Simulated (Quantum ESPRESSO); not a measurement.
## Collinear magnetic orders of CeN with Quantum ESPRESSO

Wanted: the moments of CeN and the energy of each order that was tried.

Calculated with Quantum ESPRESSO 7.5; PBE with U = 6 eV on Ce f (atomic projectors); plane waves with SSSP 1.3 efficiency PBE potentials, no spin-orbit coupling.

This is a report of a sequence of runs, with most program output left out.

The database entry behind the starting cell differs from later determinations by our own check (0.1 to 0.3 % short, probably kX units), so it need not match the best structure at ambient conditions.

## (1) The starting structure

Symmetry: Fm-3m, No. 225, cubic system. The conventional cell has a = 5.011 Å, b = 5.011 Å, c = 5.011 Å, α = 90.00°, β = 90.00°, γ = 90.00°. Ce has 6 N at 2.51 Å nearest. Nearest to N lie 6 Ce at 2.51 Å. Farther neighbours and most contacts between anions are not listed.

The cell comes from the Crystallography Open Database.

## (2) Start 1: ferro +

The signs are those of the starting moments on the seeded atoms, the atoms that are given a moment.

Input file pw.in:

```
&CONTROL
  calculation = 'scf'
  prefix = 'pwscf'
  outdir = './tmp'
  pseudo_dir = './pseudo'
  disk_io = 'nowf'
/
&SYSTEM
  ibrav = 0
  celldm(1) = 8
  nat = 2
  ntyp = 2
  ecutwfc = 60
  ecutrho = 480
  nbnd = 15
  occupations = 'smearing'
  smearing = 'fd'
  degauss = 0.00367493
  nspin = 2
  starting_magnetization(1) = 0.0833
  starting_magnetization(2) = 0
/
&ELECTRONS
  conv_thr = 4d-09
  electron_maxstep = 150
  mixing_beta = 0.3
/
ATOMIC_SPECIES
Ce    140.1160 Ce.paw.z_12.atompaw.wentzcovitch.v1.2.upf
N      14.0070 N.pbe-n-radius_5.UPF
CELL_PARAMETERS alat
   0.0000000000000    0.5918386006562    0.5918386006562
   0.5918386006562    0.0000000000000    0.5918386006562
   0.5918386006562    0.5918386006562    0.0000000000000
ATOMIC_POSITIONS crystal
Ce      0.0000000000    0.0000000000    0.0000000000
N       0.5000000000    0.5000000000    0.5000000000
K_POINTS automatic
8 8 8 0 0 0
HUBBARD {atomic}
U Ce-4f 6.0000
```

On the command line:

```sh
OMP_NUM_THREADS=1 mpirun -n 2 pw.x -nk 2 -in pw.in > pw.out
```

It took 2.6 min on 2 MPI ranks of Arm Neoverse V2, shared host; peak memory 0.53 GiB; 5.2 min of CPU time.

Spin moment in the atom's sphere by atom:

```
atom  spin moment in the atom's sphere (μB)
 Ce1                                  0.472
  N2                                 -0.058
```

Read from the output:

| Quantity | Value |
| --- | --- |
| smearing term TS | 0.01717 eV |
| magnetization | 0.594 μB |
| absolute magnetization | 0.716 μB |
| final state | ferromagnetic |

Spin density in the ac plane of the conventional cell at fractional y = 0.000, with atoms of Ce and N within 0.2 Å of it.

Ten even steps from '0' (-0.06 e/Å³) to '9' (0.61 e/Å³), each cell a mean:
```
73110000000126
31110000000112
11100000000111
00001111110000
00001122111000
00001257311000
00001389521000
00001135211000
00001111110000
10000011000001
11100000000111
41110000000113
95210000000137
```
Columns run along a (5.0 Å), rows up along c (5.0 Å), edges of the conventional cell, whose origin can differ from the input's. Atoms in or near the plane, at fractional coordinates: Ce at (0.00, 0.00), Ce at (0.50, 0.50), N at (0.50, 0.00), N at (0.00, 0.50).

Valence density in the ac plane of the conventional cell at fractional y = 0.000, with atoms of Ce and N within 0.2 Å of it. It is the smooth field of the valence electrons, not physical close to the nuclei.

Ten even steps from '0' (0.1 e/Å³) to '9' (3.1 e/Å³), each cell a mean:
```
46411389610255
54100133200135
21000001000001
10000011100000
32000355410013
95102554631138
97202642541149
74101465530026
11000134210001
10000001000000
32000011100013
65200256310146
25411499720264
```
Columns run along a (5.0 Å), rows up along c (5.0 Å), edges of the conventional cell, whose origin can differ from the input's. Atoms in or near the plane, at fractional coordinates: Ce at (0.00, 0.00), Ce at (0.50, 0.50), N at (0.50, 0.00), N at (0.00, 0.50).

## (3) Start 2: antiferro q=(0,0,1/2) +−

The cell is doubled to 4 atoms to hold this order. The wavevector q is in fractions of the reciprocal vectors of the crystal's primitive cell, as the cells of these inputs are built from it; moments change sign between cells as cos(2π q·R).

Input file pw.in:

```
&CONTROL
  calculation = 'scf'
  prefix = 'pwscf'
  outdir = './tmp'
  pseudo_dir = './pseudo'
  disk_io = 'nowf'
/
&SYSTEM
  ibrav = 0
  celldm(1) = 8
  nat = 4
  ntyp = 3
  ecutwfc = 60
  ecutrho = 480
  nbnd = 25
  occupations = 'smearing'
  smearing = 'fd'
  degauss = 0.00367493
  nspin = 2
  starting_magnetization(1) = 0.0833
  starting_magnetization(2) = -0.0833
  starting_magnetization(3) = 0
/
&ELECTRONS
  conv_thr = 8d-09
  electron_maxstep = 150
  mixing_beta = 0.3
/
ATOMIC_SPECIES
Ce1   140.1160 Ce.paw.z_12.atompaw.wentzcovitch.v1.2.upf
Ce2   140.1160 Ce.paw.z_12.atompaw.wentzcovitch.v1.2.upf
N      14.0070 N.pbe-n-radius_5.UPF
CELL_PARAMETERS alat
   0.0000000000000    0.5918386006562    0.5918386006562
   0.5918386006562    0.0000000000000    0.5918386006562
   1.1836772013125    1.1836772013125    0.0000000000000
ATOMIC_POSITIONS crystal
Ce1     0.0000000000    0.0000000000    0.0000000000
Ce2     0.0000000000    0.0000000000    0.5000000000
N       0.5000000000    0.5000000000    0.2500000000
N       0.5000000000    0.5000000000    0.7500000000
K_POINTS automatic
8 8 4 0 0 0
HUBBARD {atomic}
U Ce1-4f 6.0000
U Ce2-4f 6.0000
```

Elapsed: 11 min, on 2 MPI ranks; peak memory 1.1 GiB; 23 min of CPU time.

Spin moment in the atom's sphere by atom:

```
atom  spin moment in the atom's sphere (μB)
 Ce1                                  0.535
 Ce2                                 -0.888
  N3                                 -0.027
  N4                                 -0.027
```

Numbers from this step:

```
smearing term TS       : 0.03400 eV
magnetization          : -0.414 μB
absolute magnetization : 1.633 μB
final state            : ferrimagnetic
```

Spin density in the ac plane at fractional y = 0.000, with atoms of Ce within 0.2 Å of it.

Ten even steps from '_' (-1.3 e/Å³) to '@' (0.8 e/Å³), each cell a mean:
```
@@@@##******************##%%
######**********************
****************************
****************************
****************************
****************************
****************************
**********************++++**
**********************++++++
++********************++----
::==++**************++++::__
__::++****************++--__
__..==++****************++::
::..==++++**************++++
++====**********************
**++++++********************
****************************
****************************
****************************
****************************
****************************
**************************##
%%##******************##%%%%
@@%%********************##@@
```
Columns run along a (3.5 Å), rows up along c (7.1 Å). Atoms in or near the plane, at fractional coordinates: Ce at (0.00, 0.00), Ce at (0.00, 0.50).

Valence density in the ac plane at fractional y = 0.000, with atoms of Ce within 0.2 Å of it. It is the smooth field of the valence electrons, not physical close to the nuclei.

Values in e/Å³, 24 rows by 14 columns, each cell a mean:
```
1.0 1.4 2.0 1.8 0.9 0.4 0.2 0.1 0.1 0.2 0.6 1.5 2.0 1.7
2.0 2.0 2.1 1.9 1.1 0.5 0.2 0.1 0.1 0.1 0.3 0.7 1.4 2.0
1.6 1.9 1.9 1.5 0.9 0.5 0.2 0.1 0.1 0.1 0.2 0.3 0.6 1.1
0.6 0.9 1.0 0.8 0.6 0.3 0.2 0.1 0.1 0.1 0.1 0.1 0.2 0.3
0.2 0.3 0.3 0.3 0.3 0.2 0.1 0.1 0.1 0.1 0.1 0.1 0.1 0.1
0.1 0.1 0.2 0.2 0.2 0.1 0.1 0.1 0.1 0.1 0.1 0.1 0.1 0.1
0.1 0.1 0.1 0.1 0.1 0.1 0.1 0.1 0.1 0.2 0.2 0.2 0.2 0.2
0.3 0.2 0.1 0.1 0.1 0.1 0.1 0.1 0.2 0.3 0.5 0.6 0.6 0.4
0.8 0.5 0.2 0.2 0.1 0.1 0.1 0.2 0.3 0.5 0.9 1.4 1.6 1.3
1.8 1.3 0.7 0.3 0.2 0.1 0.1 0.2 0.3 0.7 1.4 1.9 2.4 2.4
2.0 2.1 1.6 0.7 0.3 0.1 0.1 0.1 0.2 0.6 1.5 2.1 2.1 2.0
1.1 1.7 2.0 1.3 0.6 0.2 0.1 0.1 0.2 0.4 1.1 1.9 1.9 1.2
1.4 1.6 2.1 1.8 0.9 0.4 0.2 0.1 0.1 0.2 0.6 1.4 2.1 1.8
2.3 2.5 2.2 1.9 1.1 0.5 0.2 0.1 0.1 0.1 0.3 0.7 1.4 2.0
1.6 2.1 2.0 1.5 0.9 0.5 0.2 0.1 0.1 0.1 0.2 0.3 0.6 1.0
0.6 0.9 1.0 0.9 0.6 0.3 0.2 0.1 0.1 0.1 0.1 0.1 0.2 0.3
0.2 0.3 0.4 0.4 0.3 0.2 0.1 0.1 0.1 0.1 0.1 0.1 0.1 0.1
0.1 0.1 0.2 0.2 0.2 0.1 0.1 0.1 0.1 0.1 0.1 0.1 0.1 0.1
0.1 0.1 0.1 0.1 0.1 0.1 0.1 0.1 0.1 0.2 0.2 0.2 0.2 0.2
0.3 0.2 0.1 0.1 0.1 0.1 0.1 0.1 0.2 0.3 0.5 0.6 0.6 0.4
0.9 0.5 0.3 0.2 0.1 0.1 0.1 0.2 0.3 0.5 0.9 1.3 1.5 1.3
1.9 1.3 0.7 0.3 0.2 0.1 0.1 0.2 0.3 0.7 1.4 1.9 2.1 2.1
1.8 2.1 1.6 0.7 0.3 0.1 0.1 0.1 0.3 0.6 1.5 2.1 1.9 1.6
0.7 1.6 2.0 1.4 0.6 0.2 0.1 0.1 0.2 0.4 1.1 1.9 1.9 1.0
```
Columns run along a (3.5 Å), rows up along c (7.1 Å). Atoms in or near the plane, at fractional coordinates: Ce at (0.00, 0.00), Ce at (0.00, 0.50).

## (4) Start 3: antiferro q=(0,1/2,1/2) +−

The cell is doubled to 4 atoms to hold this order.

pw.in: that of step 3 with these lines changed.

```diff
@@ -34,11 +34,11 @@
    0.0000000000000    0.5918386006562    0.5918386006562
-   0.5918386006562    0.0000000000000    0.5918386006562
-   1.1836772013125    1.1836772013125    0.0000000000000
+   1.1836772013125    0.0000000000000    1.1836772013125
+   1.1836772013125    0.5918386006562    0.5918386006562
 ATOMIC_POSITIONS crystal
 Ce1     0.0000000000    0.0000000000    0.0000000000
-Ce2     0.0000000000    0.0000000000    0.5000000000
-N       0.5000000000    0.5000000000    0.2500000000
-N       0.5000000000    0.5000000000    0.7500000000
+Ce2     0.0000000000    0.5000000000    0.0000000000
+N       0.5000000000    0.0000000000    0.5000000000
+N       0.5000000000    0.5000000000    0.5000000000
 K_POINTS automatic
-8 8 4 0 0 0
+8 4 8 0 0 0
 HUBBARD {atomic}
```

It took 10 min on 2 MPI ranks; peak memory 1.1 GiB; 21 min of CPU time.

Spin moment in the atom's sphere by atom:

```
atom  spin moment in the atom's sphere (μB)
 Ce1                                 -0.846
 Ce2                                  0.846
  N3                                  0.033
  N4                                 -0.033
```

Read from the output:

* smearing term TS: 0.007872 eV
* magnetization: 0 μB
* absolute magnetization: 1.917 μB
* final state: antiferromagnetic

## (5) Start 4: no spin polarisation

Input file pw.in:

```
&CONTROL
  calculation = 'scf'
  prefix = 'pwscf'
  outdir = './tmp'
  pseudo_dir = './pseudo'
  disk_io = 'nowf'
/
&SYSTEM
  ibrav = 0
  celldm(1) = 8
  nat = 2
  ntyp = 2
  ecutwfc = 60
  ecutrho = 480
  nbnd = 15
  occupations = 'smearing'
  smearing = 'fd'
  degauss = 0.00367493
/
&ELECTRONS
  conv_thr = 4d-09
  electron_maxstep = 150
  mixing_beta = 0.3
/
ATOMIC_SPECIES
Ce    140.1160 Ce.paw.z_12.atompaw.wentzcovitch.v1.2.upf
N      14.0070 N.pbe-n-radius_5.UPF
CELL_PARAMETERS alat
   0.0000000000000    0.5918386006562    0.5918386006562
   0.5918386006562    0.0000000000000    0.5918386006562
   0.5918386006562    0.5918386006562    0.0000000000000
ATOMIC_POSITIONS crystal
Ce      0.0000000000    0.0000000000    0.0000000000
N       0.5000000000    0.5000000000    0.5000000000
K_POINTS automatic
8 8 8 0 0 0
HUBBARD {atomic}
U Ce-4f 6.0000
```

The job ended after 72 s (2 MPI ranks; peak memory 0.5 GiB; 2.4 min of CPU time).

This step gave:

```
smearing term TS : 0.01990 eV
final state      : non-magnetic (no spin polarisation)
```

## (6) Energies of the orders

An order is kept where moments of 0.15 μB or more survive with the typed signs; meshes match where a doubled cell samples the same k points as the first cell.

Ferrimagnetic means that a moment over 0.15 μB on a transition or rare-earth metal, induced ones included, opposes the net moment. Orders:

```
                     start        final state  typed order kept  energy over the lowest (meV a seeded atom)  largest site moment (μB)  net moment (μB a cell of the first run)  mesh matched  CPU time (s)
                   ferro +      ferromagnetic               yes                                       793.3                    0.4723                                   0.5943           yes         314.9
  antiferro q=(0,0,1/2) +-      ferrimagnetic               yes                                       284.7                     0.888                                   0.2069           yes          1362
antiferro q=(0,1/2,1/2) +-  antiferromagnetic               yes                                           0                    0.8464                                        0           yes          1253
      no spin polarisation       non-magnetic                 -                                       830.2                         0                                        0           yes         143.8
```

## (7) Fillings of the first corrected shells

```
                     start  type  spin                         occupation numbers
                   ferro +    Ce    up  0.020 0.020 0.020 0.120 0.174 0.174 0.174
                   ferro +    Ce  down  0.007 0.016 0.016 0.016 0.042 0.042 0.042
  antiferro q=(0,0,1/2) +-   Ce1    up  0.007 0.014 0.015 0.015 0.041 0.328 0.328
  antiferro q=(0,0,1/2) +-   Ce1  down  0.007 0.014 0.014 0.014 0.036 0.036 0.039
  antiferro q=(0,0,1/2) +-   Ce2    up  0.004 0.010 0.010 0.010 0.024 0.024 0.024
  antiferro q=(0,0,1/2) +-   Ce2  down  0.010 0.010 0.011 0.016 0.026 0.026 0.958
antiferro q=(0,1/2,1/2) +-   Ce1    up  0.003 0.009 0.010 0.010 0.023 0.026 0.026
antiferro q=(0,1/2,1/2) +-   Ce1  down  0.004 0.011 0.011 0.011 0.027 0.027 0.924
antiferro q=(0,1/2,1/2) +-   Ce2    up  0.004 0.011 0.011 0.011 0.027 0.027 0.924
antiferro q=(0,1/2,1/2) +-   Ce2  down  0.003 0.009 0.010 0.010 0.023 0.026 0.026
```

## (8) Results

- moments, largest by run: 0.472, 0.888, 0.846, 0 μB
- spread of the energies of the runs with moments: 793 meV a seeded atom

**Reading.** Under a U these runs seem to end in unlike orbital states: the fillings of their corrected shells differ, or their energies lie too far apart for exchange alone. The differences are then no exchange energies, and the ranking says little of the magnetic order. Seeding all runs from one set of occupation matrices is the usual remedy. Open 4f shells have many stationary orbital fillings, so the state need not be the lowest, and spin-only moments miss the orbital part.

[Logs and program files are shortened in this print: banners, set-up blocks, solver, clock and traceback lines can be left out without a mark of their own.]

[Logs are printed without paths, hosts, clocks, repeated set-up lines and the standing remarks that a program may print on its own settings, such as how far it seeks lower states.]

[Hosts, paths, dates, database ids (printed as entryN), source tags and the programs' standing remarks are cut or masked in the printed files.]

[Where a cell is said to come from a database of computed structures, the database is the Materials Project.]
